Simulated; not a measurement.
## V_P (+3) in a 54-atom cell of BP (F-43m)

How does the lattice of BP (F-43m) respond to V_P at charge +3, and which states lie at the filling edge? The model is a cell of 54 host atoms with 1 P taken out.

Program: an electronic-structure code. Level of theory: plane-wave PAW DFT, r2SCAN and PBEsol; relaxation and single points of a defect supercell at fixed charge in a uniform background. Results are calculated unless marked as measured.

## Step 1: The starting structure

The cell holds 53 atoms: 27 B and 26 P. Cell: a = 9.623 Å, b = 9.623 Å, c = 9.623 Å, α = 60.0°, β = 60.0°, γ = 60.0°. It derives from BP (space group F-43m). Nearest the centre at fractional (0.250, 0.583, 0.583): B34 at 1.96 Å, B28 at 1.96 Å, B16 at 1.96 Å, B32 at 1.96 Å, P21 at 3.21 Å, P15 at 3.21 Å, P13 at 3.21 Å, P11 at 3.21 Å. The cell carries charge +3.

Structure file:

```xyz
53
Lattice="0.0000 6.8046 6.8046 6.8046 0.0000 6.8046 6.8046 6.8046 0.0000" Properties=species:S:1:pos:R:3 pbc="T T T"
B     0.0000    0.0000    0.0000
P     3.4023    3.4023    3.4023
B     2.2682    2.2682    0.0000
P     5.6705    5.6705    3.4023
B     4.5364    4.5364    0.0000
P     7.9386    7.9386    3.4023
B     2.2682    0.0000    2.2682
P     5.6705    3.4023    5.6705
B     4.5364    2.2682    2.2682
B     6.8046    4.5364    2.2682
P    10.2068    7.9386    5.6705
B     4.5364    0.0000    4.5364
P     7.9386    3.4023    7.9386
B     6.8046    2.2682    4.5364
P    10.2068    5.6705    7.9386
B     9.0727    4.5364    4.5364
P    12.4750    7.9386    7.9386
B     0.0000    2.2682    2.2682
P     3.4023    5.6705    5.6705
B     2.2682    4.5364    2.2682
P     5.6705    7.9386    5.6705
B     4.5364    6.8046    2.2682
P     7.9386   10.2068    5.6705
B     2.2682    2.2682    4.5364
P     5.6705    5.6705    7.9386
B     4.5364    4.5364    4.5364
P     7.9386    7.9386    7.9386
B     6.8046    6.8046    4.5364
P    10.2068   10.2068    7.9386
B     4.5364    2.2682    6.8046
P     7.9386    5.6705   10.2068
B     6.8046    4.5364    6.8046
P    10.2068    7.9386   10.2068
B     9.0727    6.8046    6.8046
P    12.4750   10.2068   10.2068
B     0.0000    4.5364    4.5364
P     3.4023    7.9386    7.9386
B     2.2682    6.8046    4.5364
P     5.6705   10.2068    7.9386
B     4.5364    9.0727    4.5364
P     7.9386   12.4750    7.9386
B     2.2682    4.5364    6.8046
P     5.6705    7.9386   10.2068
B     4.5364    6.8046    6.8046
P     7.9386   10.2068   10.2068
B     6.8046    9.0727    6.8046
P    10.2068   12.4750   10.2068
B     4.5364    4.5364    9.0727
P     7.9386    7.9386   12.4750
B     6.8046    6.8046    9.0727
P    10.2068   10.2068   12.4750
B     9.0727    9.0727    9.0727
P    12.4750   12.4750   12.4750
```

Screening for the image-charge correction: ε∞ = 9.31, ε0 = 9.42, computed on the host (DFPT, PBEsol, on the r2SCAN cell), and a cell off the functional's own equilibrium shifts the ionic part.

The cell's shortest repeat is 9.6 Å.

The total moment is held at 2 μB.

## Step 2: Relaxation, r2SCAN

Each atom starts 0.05 Å or so off its site in a random direction: a symmetric start keeps its symmetry, and would miss off-centre moves and Jahn–Teller distortions. Forces are taken on a 2×2×2 shifted mesh. The cell holds 3 electrons fewer than the neutral one, with a uniform background that keeps it neutral on the whole. The moment is locked at 2 μB to get this spin state; other moments, where tried, are runs of their own.

The input, qp3_M2.relax/input.yaml:

```yaml
crystal:
  lattice:
    - [0.0, 2.26818541, 2.26818541]
    - [2.26818541, 0.0, 2.26818541]
    - [2.26818541, 2.26818541, 0.0]
  atoms:
    - { symbol: B, position: [0.0, 0.0, 0.0] }
    - { symbol: P, position: [0.75, 0.75, 0.75] }
  supercell: [3, 3, 3]
  defects: [{ vacancy: 9 }]
total_charge: 3
basis:
  ecutwfc: 500
  xc_grid: 2
hamiltonian:
  xc: r2scan
  pseudopotentials: { kind: paw, paw: { folder: soft_1 } }
kpoints:
  mp_grid: { grid: [2, 2, 2], shift: [0.5, 0.5, 0.5] }
magnetization:
  spin_polarized: true
  initial_magnetization: 2
  spin_locking: { lock_magnetization: hard }
scf:
  occupations: { method: fixed }
  max_iter: 60
output:
  forces: true
  charged_corrections: { epsilon: 9.31, static_epsilon: 9.42 }
relax:
  f_tol: 0.02
  max_steps: 80
  random_displacement: { amplitude: 0.05, seed: 3619 }
checkpoint:
  write: "../qp3_M2.relax.run"
  compress: false
  write_wavefunctions: true
  write_every: 100000
```

Started as:

```
$ dft run input.yaml --threads 4 --pin off --max-ram 7536MiB --backend cpu --events-out ev --progress --plain --runs-dir out
```

Numbers of over 12 decimals in the logs are rounded to 6 here.

The program printed:

```text
[... repeated set-up lines and file paths are left out, and long positions are rounded to six places ...]
Warning: This run holds its total moment fixed (magnetization.spin_locking.lock_magnetization: hard) and mixes its density by anderson or broyden (scf.mixing.algorithm, typed or taken by auto). [...]
Engine: dft, x86_64-unknown-linux-gnu
Pseudopotentials: kind: paw
Pseudopotential: B, paw, valence charge 3, recommended cutoff 500 eV (meta_gga), soft_1/B.paw
Pseudopotential: P, paw, valence charge 5, recommended cutoff 500 eV (meta_gga), soft_1/P.paw
Functional definition: r2SCAN
  parameter k0 = 0.174
  parameter k1 = 0.065
  parameter a1 = 4.9479
  exchange = r2scan_x(k0 = k0, k1 = k1, a1 = a1)
  correlation = r2scan_c
Crystal: 53 atoms, lattice volume = 630.129 Å³
Basis set: ecut = 500 eV, 16049 PW (Γ), exchange–correlation on 144×144×144 points (8 copies of the dense FFT grid, shifted against one another)
Bands: 158, of which v1, the nominal top of the filled ones, is band 104 counted from 1 (103 counted from 0)
Symmetry: 1 space group operations
k-points: 4 of 8 (time reversal used)
Non-local potential: B, projectors of the file, l = 0: 2, l = 1: 2, l = 2: 1
Non-local potential: P, projectors of the file, l = 0: 2, l = 1: 2, l = 2: 1
PAW form: soft (Blöchl's): semilocal exchange-correlation on the pseudo side does not see the compensation charge
PAW frozen core: B, regenerated for the run's functional (the file was generated under x = pbe(κ = 0.804, μ = 0.219515), c = pbe(β = 0.066725))
PAW frozen core: P, regenerated for the run's functional (the file was generated under x = pbe(κ = 0.804, μ = 0.219515), c = pbe(β = 0.066725))
PAW one-centre angular grid: B, 302 points (default); XC on 223 of its mesh's 2233 points in the sphere
PAW one-centre angular grid: P, 302 points (default); XC on 160 Gauss nodes
Initial density: superposition of atomic densities (chi_scale 0.1, normalization cell)
Starting moments: Σ|m| = 2 μB on 53 of 53 sites
Initial wavefunctions: pseudopotential atomic-orbital guess
Functional: x = r2scan, c = r2scan; τ floored in thin density (d = 2e-4 eV/Å³)
SCF iter   1: F=—  HF=-24019.384657 eV  |F-HF|=—  |Δ(HF+E_count)|=         —  Δρ=4.23e-2 (↑4.23e-2 ↓4.16e-2)  dr2=5.01e1  dr2_τ=1.25e0  dr2_m=2.02e-2  M=2.000 μB ∫|m|=2.000 μB  β_m=1.20  ethr=3.10e-3  ⟨swp⟩=6.0  Hψ=5018  notcnv=0  defer=390
preconditioner: auto → Resta (q_TF=auto, 2.268 Å⁻¹)  ε∞=4.5  [insulator: Δε(μ)=0.078 eV  Ē_g=11.455 eV  n_scr=136 (ndim 8)  ℏωp=21.3 eV  f_vac=0.000  ε∞_Penn≈4.5]
spin=Collinear: Resta preconditioning applied to the charge; magnetization (m = ρ↑ − ρ↓) channel mixes plain (no charge-response kernel on spin).
SCF iter   2: F=—  HF=-24012.611387 eV  |F-HF|=—  |Δ(HF+E_count)|=    6.77e0  Δρ=2.92e-2 (↑2.92e-2 ↓2.89e-2)  dr2=2.22e1  dr2_τ=4.61e-2  dr2_m=1.07e-3  M=2.000 μB ∫|m|=2.060 μB  β_m=1.20  ethr=3.10e-3  ⟨swp⟩=2.5  Hψ=2052  notcnv=0  defer=413  κ⁻¹=1.0e0(r=1)
SCF iter   3: F=—  HF=-24009.589977 eV  |F-HF|=—  |Δ(HF+E_count)|=    3.02e0  Δρ=1.01e-2 (↑1.00e-2 ↓1.01e-2)  dr2=2.62e0  dr2_τ=8.75e-3  dr2_m=6.96e-3  M=2.000 μB ∫|m|=2.102 μB  β_m=1.20  ethr=3.10e-3  ⟨swp⟩=2.6  Hψ=1742  notcnv=0  defer=412  κ⁻¹=5.4e-2(r=2)
SCF iter   4: F=—  HF=-24009.503122 eV  |F-HF|=—  |Δ(HF+E_count)|=   8.69e-2  Δρ=5.65e-3 (↑5.65e-3 ↓5.63e-3)  dr2=9.16e-1  dr2_τ=2.89e-3  dr2_m=3.50e-4  M=2.000 μB ∫|m|=2.066 μB  β_m=1.20  ethr=1.26e-3  ⟨swp⟩=2.0  Hψ=1324  notcnv=0  defer=412  κ⁻¹=1.5e-2(r=3)
SCF iter   5: F=—  HF=-24009.475552 eV  |F-HF|=—  |Δ(HF+E_count)|=   2.76e-2  Δρ=1.65e-3 (↑1.58e-3 ↓1.65e-3)  dr2=7.20e-2  dr2_τ=3.04e-4  dr2_m=3.50e-4  M=2.000 μB ∫|m|=2.059 μB  β_m=1.20  ethr=4.41e-4  ⟨swp⟩=3.5  Hψ=1753  notcnv=0  defer=416  κ⁻¹=8.9e-4(r=4)
SCF iter   6: F=—  HF=-24009.484175 eV  |F-HF|=—  |Δ(HF+E_count)|=   8.62e-3  Δρ=8.73e-4 (↑8.60e-4 ↓8.73e-4)  dr2=1.84e-2  dr2_τ=8.70e-5  dr2_m=7.33e-5  M=2.000 μB ∫|m|=2.052 μB  β_m=1.20  ethr=3.46e-5  ⟨swp⟩=2.5  Hψ=1322  notcnv=0  defer=416  κ⁻¹=4.0e-4(r=5)
SCF iter   7: F=—  HF=-24009.489068 eV  |F-HF|=—  |Δ(HF+E_count)|=   4.89e-3  Δρ=3.85e-4 (↑3.85e-4 ↓3.84e-4)  dr2=2.10e-3  dr2_τ=5.06e-5  dr2_m=1.83e-5  M=2.000 μB ∫|m|=2.053 μB  β_m=1.20  ethr=8.84e-6  ⟨swp⟩=2.5  Hψ=1722  notcnv=0  defer=416  κ⁻¹=3.5e-5(r=6)
SCF iter   8: F=—  HF=-24009.489664 eV  |F-HF|=—  |Δ(HF+E_count)|=   5.96e-4  Δρ=2.02e-4 (↑2.02e-4 ↓1.98e-4)  dr2=6.33e-4  dr2_τ=1.13e-5  dr2_m=2.82e-6  M=2.000 μB ∫|m|=2.054 μB  β_m=1.20  ethr=1.01e-6  ⟨swp⟩=2.0  Hψ=1863  notcnv=0  defer=416  κ⁻¹=1.2e-5(r=7)
SCF iter   9: F=—  HF=-24009.489993 eV  |F-HF|=—  |Δ(HF+E_count)|=   3.29e-4  Δρ=4.31e-5 (↑4.31e-5 ↓3.23e-5)  dr2=3.06e-5  dr2_τ=2.27e-7  dr2_m=1.45e-6  M=2.000 μB ∫|m|=2.053 μB  β_m=1.20  ethr=3.04e-7  ⟨swp⟩=2.0  Hψ=1530  notcnv=0  defer=416  κ⁻¹=1.3e-6(r=8)
SCF iter  10: F=—  HF=-24009.490015 eV  |F-HF|=—  |Δ(HF+E_count)|=   2.16e-5  Δρ=2.06e-5 (↑2.06e-5 ↓1.86e-5)  dr2=9.22e-6  dr2_τ=1.08e-7  dr2_m=9.72e-8  M=2.000 μB ∫|m|=2.053 μB  β_m=1.20  ethr=4.81e-9  ⟨swp⟩=5.0  Hψ=3807  notcnv=0  κ⁻¹=3.0e-7(r=8)
SCF iter  11: F=—  HF=-24009.490014 eV  |F-HF|=—  |Δ(HF+E_count)|=   7.45e-7  Δρ=9.96e-6 (↑8.34e-6 ↓9.96e-6)  dr2=1.76e-6  dr2_τ=3.62e-8  dr2_m=5.51e-8  M=2.000 μB ∫|m|=2.053 μB  β_m=1.20  ethr=4.43e-9  ⟨swp⟩=4.0  Hψ=3263  notcnv=0  κ⁻¹=8.5e-7(r=8)
SCF iter  12: F=-24009.490015 eV  HF=-24009.490014 eV  |F-HF|=9.92e-8  |Δ(HF+E_count)|=   2.64e-7  Δρ=5.05e-6 (↑4.06e-6 ↓5.05e-6)  dr2=4.80e-7  dr2_τ=7.40e-9  dr2_m=1.09e-8  M=2.000 μB ∫|m|=2.053 μB  ethr=8.45e-10  ⟨swp⟩=3.9  Hψ=2707  notcnv=0
SCF 1 converged in 12 iterations: F = -24009.490015 eV  dr2 = 4.80e-7
  greatest PAW one-centre occupation: 0.765 electrons in one spin orbital (limit 2), on the P atom at site 28 (counted from 0), in its partial waves of l = 0
relax step   1: F+E_penalty+E_count = -24009.49001451 eV  Δ(F+E_penalty+E_count) = +0.000e0 eV  max|allowed force component| = 1.963e0 eV/Å  Δτ_max = 0.0000 Å  (12 SCF iters, dr2 threshold 1.00e-5 eV, accepted)
[... the SCF cycles and remarks between the steps are left out from here to the last step ...]
relax step   2: F+E_penalty+E_count = -24011.33142996 eV  Δ(F+E_penalty+E_count) = -1.841e0 eV  max|allowed force component| = 1.020e0 eV/Å  Δτ_max = 0.1308 Å  (8 SCF iters, dr2 threshold 1.00e-4 eV, accepted)
relax step   3: F+E_penalty+E_count = -24011.97276185 eV  Δ(F+E_penalty+E_count) = -6.413e-1 eV  max|allowed force component| = 5.032e-1 eV/Å  Δτ_max = 0.2000 Å  (9 SCF iters, dr2 threshold 6.50e-5 eV, accepted)
[...]
SCF iter   3: F=—  HF=-24012.068419 eV  |F-HF|=—  |Δ(HF+E_count)|=   3.41e-5  Δρ=4.97e-5 (↑4.91e-5 ↓4.97e-5)  dr2=4.45e-5  dr2_τ=1.20e-7  dr2_m=4.38e-8  M=2.000 μB ∫|m|=2.119 μB  β_m=1.20  ethr=1.55e-7  ⟨swp⟩=2.1  Hψ=1455  notcnv=0  defer=415  κ⁻¹=1.1e-1(r=2)
SCF iter   4: F=—  HF=-24012.068223 eV  |F-HF|=—  |Δ(HF+E_count)|=   1.96e-4  Δρ=2.35e-5 (↑2.32e-5 ↓2.35e-5)  dr2=1.20e-5  dr2_τ=3.22e-8  dr2_m=1.94e-8  M=2.000 μB ∫|m|=2.119 μB  β_m=1.20  ethr=2.14e-8  ⟨swp⟩=2.6  Hψ=1650  notcnv=0  defer=415  κ⁻¹=1.1e-2(r=3)
SCF iter   5: F=—  HF=-24012.068225 eV  |F-HF|=—  |Δ(HF+E_count)|=   1.91e-6  Δρ=6.41e-6 (↑6.39e-6 ↓6.41e-6)  dr2=9.83e-7  dr2_τ=3.13e-9  dr2_m=1.46e-8  M=2.000 μB ∫|m|=2.119 μB  β_m=1.20  ethr=5.77e-9  ⟨swp⟩=2.5  Hψ=1528  notcnv=0  defer=415  κ⁻¹=5.3e-4(r=4)
SCF iter   6: F=—  HF=-24012.068225 eV  |F-HF|=—  |Δ(HF+E_count)|=   2.38e-7  Δρ=3.47e-6 (↑3.47e-6 ↓3.45e-6)  dr2=3.41e-7  dr2_τ=1.19e-9  dr2_m=2.99e-9  M=2.000 μB ∫|m|=2.119 μB  β_m=1.20  ethr=4.73e-10  ⟨swp⟩=2.0  Hψ=1486  notcnv=0  defer=415  κ⁻¹=4.3e-4(r=5)
SCF iter   7: F=—  HF=-24012.068225 eV  |F-HF|=—  |Δ(HF+E_count)|=   5.70e-8  Δρ=1.33e-6 (↑1.33e-6 ↓1.24e-6)  dr2=4.90e-8  dr2_τ=2.92e-10  dr2_m=2.04e-9  M=2.000 μB ∫|m|=2.119 μB  β_m=1.20  ethr=4.81e-11  ⟨swp⟩=2.6  Hψ=3794  notcnv=0  κ⁻¹=4.5e-5(r=6)
SCF iter   8: F=-24012.068225 eV  HF=-24012.068225 eV  |F-HF|=5.60e-10  |Δ(HF+E_count)|=   1.66e-8  Δρ=6.67e-7 (↑6.60e-7 ↓6.67e-7)  dr2=1.63e-8  dr2_τ=6.37e-11  dr2_m=1.83e-10  M=2.000 μB ∫|m|=2.119 μB  ethr=2.35e-11  ⟨swp⟩=4.0  Hψ=3252  notcnv=0
SCF 6 converged in 8 iterations: F = -24012.068225 eV  dr2 = 1.63e-8
relax step   6: F+E_penalty+E_count = -24012.06822528 eV  Δ(F+E_penalty+E_count) = -7.223e-4 eV  max|allowed force component| = 1.404e-2 eV/Å  Δτ_max = 0.0054 Å  (8 SCF iters, accepted)
NSCF: frozen V_eff on 4 k-points
the band table was solved once a step of the walk had ended and its energy, with any forces and stress, was formed, with the checks that follow a solve (8082 applications of the Hamiltonian). They found nothing against the state; [...]
iter 1 solved again at ethr=7.83e-12 eV; its pass at ethr=3.10e-3 eV (dr2=1.63e-8 eV) is discarded
SCF iter   1: F=—  HF=-24012.068225 eV  |F-HF|=—  |Δ(HF+E_count)|=         —  Δρ=6.67e-7 (↑6.60e-7 ↓6.67e-7)  dr2=1.63e-8  dr2_τ=6.37e-11  dr2_m=1.83e-10  M=2.000 μB ∫|m|=2.119 μB  β_m=1.20  ethr=7.83e-12  ⟨swp⟩=1.0  Hψ=3520  notcnv=0
SCF iter   2: F=-24012.068225 eV  HF=-24012.068225 eV  |F-HF|=8.08e-10  |Δ(HF+E_count)|=   2.61e-9  Δρ=4.98e-7 (↑4.98e-7 ↓4.92e-7)  dr2=9.43e-9  dr2_τ=2.67e-11  dr2_m=1.34e-11  M=2.000 μB ∫|m|=2.119 μB  ethr=7.82e-12  ⟨swp⟩=2.6  Hψ=2135  notcnv=0
SCF 7 converged in 2 iterations: F = -24012.068225 eV  dr2 = 9.43e-9
NSCF: frozen V_eff on 4 k-points
the band table was solved once a step of the walk had ended and its energy, with any forces and stress, was formed, with the checks that follow a solve (4871 applications of the Hamiltonian). They found nothing against the state; [...]
SCF converged after 2 iterations
Stability not checked: this state was not tested for a lower state beside it, because the mixer in use, unlike msr1, does not test its closes by its own steps (another_mixer; see scf.mixing.algorithm and scf.lower_state_search)
Magnetization: 2.0000 μB (105.0000 up, 103.0000 down)
Absolute magnetization: 2.1214 μB (∫|ρ↑−ρ↓|, with the PAW one-centre terms)
Spin contamination: 0.0130 ħ² per cell (⟨S²⟩ above its minimum at these occupations)
Per-site moments (μB) at R_I (Å): [(0.019211, 0.804073), (0.00912457, 0.805428), (0.018130, 0.802550), [... 50 left out ...]
Free energy (F): -24012.068225 eV
Harris-Foulkes:  -24012.068225 eV  (|F-HF|=8.08e-10)
Internal energy: -24012.068225 eV  (E = F + TS)
E sigma→0 (E₀):  -24012.068225 eV
Fermi energy:    8.277264 (↑ 8.359129, ↓ 8.178375) eV
--- Per-component energies (eV) ---
  E_band       = 408.564119
  E_kinetic    = 3120.838984
  E_local      = -1910.568882  (includes V_loc(G=0)·N_el)
  E_nonlocal   = 1015.696782
  E_hartree    = 571.506428
  E_xc         = -2633.305730
  E_vxc        = -2822.290958  (∫ρ·V_xc dr)
  E_paw        = -16863.578941  (= ΣΔE_a)
  E_vpaw       = -266.260727  (= ΣTr[D̂ρ^β])
  E_aug_tail   = 0.000007  (compensation charges beyond the density's cutoff)
  E_vtau       = 128.135250  (kinetic-family band-sum trace: ∫τ·v_τ [+ j·A + Jᵃ·Aᵃ] dr)
  E_ewald      = -7309.797036
  E_core_change = -2.859838  (= ΣΔE_core)
  E_smearing   = -0.000000  (= −TS)
  E_closure    = 0.000000  (closes the sum)
  E_deformation_potential = 47.581273  (in the stress; not in F)
  Σ components = -24012.068225   (vs F -24012.068225, Δ=0.00e0)
--- Forces (eV/Å), atoms counted from 1 ---
  atom   1  B     -0.00341123    -0.00388067    -0.00064054
  atom   2  P     -0.00949093     0.00156273    -0.00318602
  [... 5 atoms left out ...]
  atom   8  P      0.00984873     0.00546244     0.01166613
  [... 2 atoms left out ...]
  atom  11  P     -0.00565424    -0.00248431     0.01150195
  [... 1 atom left out ...]
  atom  13  P     -0.00515826     0.00842806    -0.00561308
  [... 1 atom left out ...]
  atom  15  P     -0.00306094     0.00754172    -0.00317846
  atom  16  B      0.00237297     0.00371787     0.00410904
  [... 4 atoms left out ...]
  atom  21  P      0.00821893    -0.00603609    -0.00588649
  [... 3 atoms left out ...]
  atom  25  P      0.00667752    -0.00832597    -0.00211406
  [... 2 atoms left out ...]
  atom  28  B      0.00290241     0.00181474     0.00394958
  [... 3 atoms left out ...]
  atom  32  B      0.00468370     0.00321513     0.00155284
  [... 1 atom left out ...]
  atom  34  B     -0.00686490    -0.00676502    -0.00359220
  [... 19 atoms left out ...]
  max |Σ_I F_I| component: 2.43e-3 eV/Å
--- Charged-cell corrections in eV (Makov–Payne, q = +3.000 e, ε = 9.420) ---
  F (periodic)     = -24012.068225  (uncorrected; the corrections below are reported, never added to it)
  E_corr1          = +2.317447  (monopole, q²α_M/2εL)
  F Makov-Payne    = -24009.750778  (F + E_corr1; no measured alignment; for a localised charge, not one spread in a band: unchecked)
  no potential alignment in this run, which stands beside a crystal: run the host's input off dft write-host-input, and read the two finished runs by dft place-levels (neither reads a slab, a wire or a sheet, whose cell leaves a vacuum)
--- Band table (eV; the first three rows and the last of 8) ---
  k-point 0 ↑: bands = ["-7.2237", "-6.2191", "-5.6164", "-5.6163", [... 150 left out ...] "15.0164", "15.1484", "15.5150", "15.5152"]
  k-point 1 ↑: bands = ["-6.8891", "-6.5476", "-6.1958", "-5.9285", [... 150 left out ...] "15.1819", "15.2506", "15.3624", "15.3653"]
  [... further k-points left out ...]
--- Relaxed structure (6 steps of the walk, 6 accepted, 0 SCFs on fresh bases) ---
  F+E_penalty+E_count = -24012.06822528 eV   max|allowed force component| = 1.404e-2 eV/Å
  atoms:
    - { symbol: B, position: [0.000383, -0.000821, -0.000406] }
    - { symbol: P, position: [0.251186, 0.249699, 0.250043] }
    [... 5 atoms left out ...]
    - { symbol: P, position: [0.249256, 0.581160, 0.251625] }
    [... 2 atoms left out ...]
    - { symbol: P, position: [0.249291, 0.581253, 0.918167] }
    [... 1 atom left out ...]
    - { symbol: P, position: [0.249271, 0.918297, 0.251542] }
    [... 1 atom left out ...]
    - { symbol: P, position: [0.249324, 0.917737, 0.581637] }
    - { symbol: B, position: [-0.034506, 0.677916, 0.678314] }
    [... 4 atoms left out ...]
    - { symbol: P, position: [0.586365, 0.251156, 0.581600] }
    [... 3 atoms left out ...]
    - { symbol: P, position: [0.586368, 0.581165, 0.251592] }
    [... 2 atoms left out ...]
    - { symbol: B, position: [0.345969, 0.297426, 0.678323] }
    [... 3 atoms left out ...]
    - { symbol: B, position: [0.345995, 0.677901, 0.297812] }
    [... 1 atom left out ...]
    - { symbol: B, position: [0.345296, 0.677195, 0.677635] }
    [... 19 atoms left out ...]
```

It took 6.2 min on 4 threads of Intel Xeon Platinum 8259CL at 2.50GHz (Skylake/Cascade Lake), shared host; peak memory 3.5 GiB.

Relaxation path:

| step | energy less that of the first step (eV) | largest force component (eV/Å) |
| --- | --- | --- |
| 1 | 0.0000 | 1.9635 |
| 2 | -1.8414 | 1.0202 |
| 3 | -2.4827 | 0.5032 |
| 4 | -2.4829 | 0.3399 |
| 5 | -2.5775 | 0.0400 |
| 6 | -2.5782 | 0.0140 |

The atoms that moved most (Å, from the sites as typed, ahead of the random displacement, the mean shift of all atoms taken out):

| atom | dx | dy | dz | length |
| --- | --- | --- | --- | --- |
| B32 | -0.160 | -0.160 | 0.161 | 0.278 |
| B16 | 0.161 | -0.160 | -0.160 | 0.278 |
| B28 | -0.160 | 0.161 | -0.160 | 0.278 |
| B34 | 0.151 | 0.152 | 0.151 | 0.262 |
| P25 | 0.001 | 0.027 | 0.004 | 0.027 |
| P51 | 0.004 | 0.001 | 0.027 | 0.027 |
| P6 | 0.027 | 0.004 | 0.001 | 0.027 |
| P21 | 0.001 | 0.004 | 0.027 | 0.027 |

The largest force component ends at 0.0140 eV/Å, within the tolerance of 0.02 eV/Å. The energy fell by 2.58 eV, counted from the randomly displaced start.

The atoms nearest to the centre after the run:

| atom | distance (Å) |
| --- | --- |
| B34 | 2.227 |
| B16 | 2.235 |
| B32 | 2.243 |
| B28 | 2.246 |
| P45 | 3.201 |
| P51 | 3.203 |
| P47 | 3.206 |
| P8 | 3.206 |
| P15 | 3.207 |
| P4 | 3.208 |
| P13 | 3.208 |
| P11 | 3.209 |
| P6 | 3.212 |
| P27 | 3.214 |
| P25 | 3.215 |
| P21 | 3.217 |

(Continued in part 2 of 2.)

[Logs are printed without paths, hosts, clocks, repeated set-up lines and the standing remarks that a program may print on its own settings, such as how far it seeks lower states.]

[Hosts, paths, dates, database ids (printed as entryN), source tags and the programs' standing remarks are cut or masked in the printed files.]

[A defect's name tells the site on which it was built; relaxed atoms can leave that site.]

[For some hosts the program warned that the k-mesh of the response run may be too coarse for force constants and the static dielectric constant; such warnings are not shown here.]
